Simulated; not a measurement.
# Elastic response of rapidly quenched Cu37Al22Si42 (at. %) (79 atoms): runs compared

How stiff is rapidly quenched Cu37Al22Si42 (at. %) (79 atoms)?

Computed with an electronic-structure code: Kohn-Sham DFT, PBE, PAW (set soft_1), plane waves.

## Step 1: The cell as built

The cell holds 79 atoms: 29 Cu, 17 Al and 33 Si. Its edges and angles: a = 10.866 Å, b = 10.866 Å, c = 10.866 Å, α = 90.0°, β = 90.0°, γ = 90.0°. 79 atoms (29 Cu, 17 Al, 33 Si) placed at random at 4.03 g/cm³, melted at 2000 K for 10 ps at fixed volume with the MEAM Al-Si-Mg-Cu-Fe potential (Jelinek et al., Phys. Rev. B 85, 245102 (2012)). Quenched from 1600 K to 300 K at 50 K/ps and zero pressure, held 5 ps, then minimised at fixed cell.

What the set-up can't give: The quench rate of 50 K/ps far exceeds what a furnace or splat quench reaches, so expect more defects and frozen-in strain than in a real sample. The network of bonds at the start is that of the classical potential that made the cell, and needn't be the one that DFT or experiment would give. Only the Γ point is sampled.

## Step 2: The reference run

The reference is a single point at the end of the relaxation.

Every strained cell starts from the geometry of this run, and its atoms are relaxed with the cell held.

Its input, with most atom lines left out:

```yaml
crystal:
  lattice:
    - [9.62334, 0.1234, -0.69614]
    - [0.1234, 9.49229, -1.01786]
    - [-0.69614, -1.01786, 12.93417]
  atoms:
    - { symbol: Cu, position: [0.68535, 0.59672, 0.67307] }
    - { symbol: Cu, position: [0.67033, 0.06068, 0.67606] }
    - { symbol: Cu, position: [0.22876, 0.57181, 0.5069] }
    - { symbol: Cu, position: [0.61358, 0.24165, 0.83085] }
    - { symbol: Cu, position: [0.37219, 0.36902, 0.76381] }
    - { symbol: Cu, position: [0.85924, 0.44562, 0.90665] }
    - { symbol: Cu, position: [0.24023, 0.73864, 0.67844] }
    [... atom lines 8 to 79 left out ...]
kpoints:
  mp_grid: { grid: [1, 1, 1] }
hamiltonian:
  xc: pbe
  pseudopotentials: { kind: paw, paw: { folder: soft_1 } }
scf:
  occupations: { method: gaussian, width: 0.025 }
output:
  forces: true
  stress: true
  populations: intrinsic
  dos:
    method: { smearing: { sigma: 0.08 } }
    de: 0.1
    projected: { site_lists: { Al: [Al], Cu: [Cu], Si: [Si] } }
  eigenvalues: true
  write_density: true
  write_potential: true
  volumetric_format: npy
  elf: true
```

* free energy per atom: -2813.2775 eV/atom
* r.m.s. force component: 0.00547 eV/Å
* pressure: -0.008411 GPa

Filled and empty levels are parted by 0.251 eV (at Γ alone); a semilocal functional tends to put such gaps too low. In a disordered cell it changes from sample to sample, and tail or defect levels can set it.

## Step 3: The runs

Each row is one run, on 4 threads of Arm Neoverse V1, shared host. The free energy is the program's total, comparable only between runs with the same functional, potentials and atoms.

```
                                 run  atoms                outcome  ionic steps, all passes  free energy (eV)     time  host memory (GiB)
           Single point at the start     79              converged                        -       -222223.066     29 s                1.8
              Cell and atoms relaxed     79              converged                       71       -222248.925   24 min                1.8
Single point at the relaxed geometry     79              converged                        -       -222248.925     35 s                1.7
                         Volume -3 %     79              converged                        3       -222248.590     58 s                1.7
                         Volume +3 %     79              converged                        6       -222248.665  2.1 min                1.8
                         Volume -6 %     79  cut at the time limit                       39       -222249.185   11 min                1.7
                         Volume +6 %     79              converged                       12       -222248.129    4 min                1.8
                        Volume -10 %     79  cut at the time limit                       24       -222245.910  7.1 min                1.6
            Stretched by 1 % along x     79              converged                        3       -222248.862     63 s                1.8
           Compressed by 1 % along x     79              converged                        3       -222248.859     62 s                1.7
```

In some runs the program notes that the SCF threshold is loose for the stress.

## Step 4: Pressure against volume

Atoms are relaxed at each volume, in the scaled cell.

```
volume change (%)  volume (Å³/atom)  energy change (meV/atom)  pressure (GPa)  largest move on relaxing (Å)  bonds
               -6            13.885                     -3.30            5.10                          1.67      -
               -3            14.328                      4.23            3.19                          0.06      -
               +0            14.771                      0.00           -0.01                             -      -
               +3            15.214                      3.29           -2.36                          0.27      -
               +6            15.657                     10.07           -4.19                          0.75      -
```

## Step 5: Uniaxial strain and shear

Stress (GPa, compression positive) less that of the relaxed cell, atoms relaxed:

```
                   strain      xx      yy      zz      xy  energy change (meV/atom)
 stretched by 1 % along x  -1.780  -0.503  -0.561  -0.060                      0.79
compressed by 1 % along x   1.938   0.535   0.636   0.052                      0.84
```

## Step 6: Findings

The bulk modulus, from the slope of pressure against ln V over the three points nearest the relaxed volume, is 92.7 GPa; between neighbouring points the slope runs 61, 105, 80 and 64 GPa from the smallest volume up, without a steady fall, so no pressure derivative is given, and the cell yields more easily when compressed beyond -3 %. At -6 % and +6 % some atom moved by over 0.5 Å on relaxing, so those points may sit in another local minimum. At -6 % the energy lies below that of a less strained cell, so the structure found a lower minimum there. In the Cartesian axes of the cell, finite differences give C11 = 186, C12 = 51.9 and C13 = 59.8 GPa. The mean of C11, C12 and C13, which equals the bulk modulus in a cubic or isotropic solid, is 99.2 GPa: it agrees with the bulk modulus within 10 %.

**Limits.** Strains are finite and relaxations stop at the force tolerance of the input, which can leave moduli too stiff; they are those of a static cell at zero temperature. Volumes are changed with the cell's shape held, so in an anisotropic solid the modulus lies over the one under free hydrostatic load. The program notes that the SCF threshold of the relaxations is loose for the stress. The cell edges changed by -11, -12 and +20 % with the Γ point alone; in so small a cell a change of shape can follow the discrete levels, so shape, energy gain and any gap at the end may be artefacts of the sampling.

The DFT runs together took 52 min of wall time.

[Logs are printed without paths, hosts, clocks, repeated set-up lines and the standing remarks that a program may print on its own settings, such as how far it seeks lower states.]

[Hosts, paths, dates, database ids (printed as entryN), source tags and the programs' standing remarks are cut or masked in the printed files.]
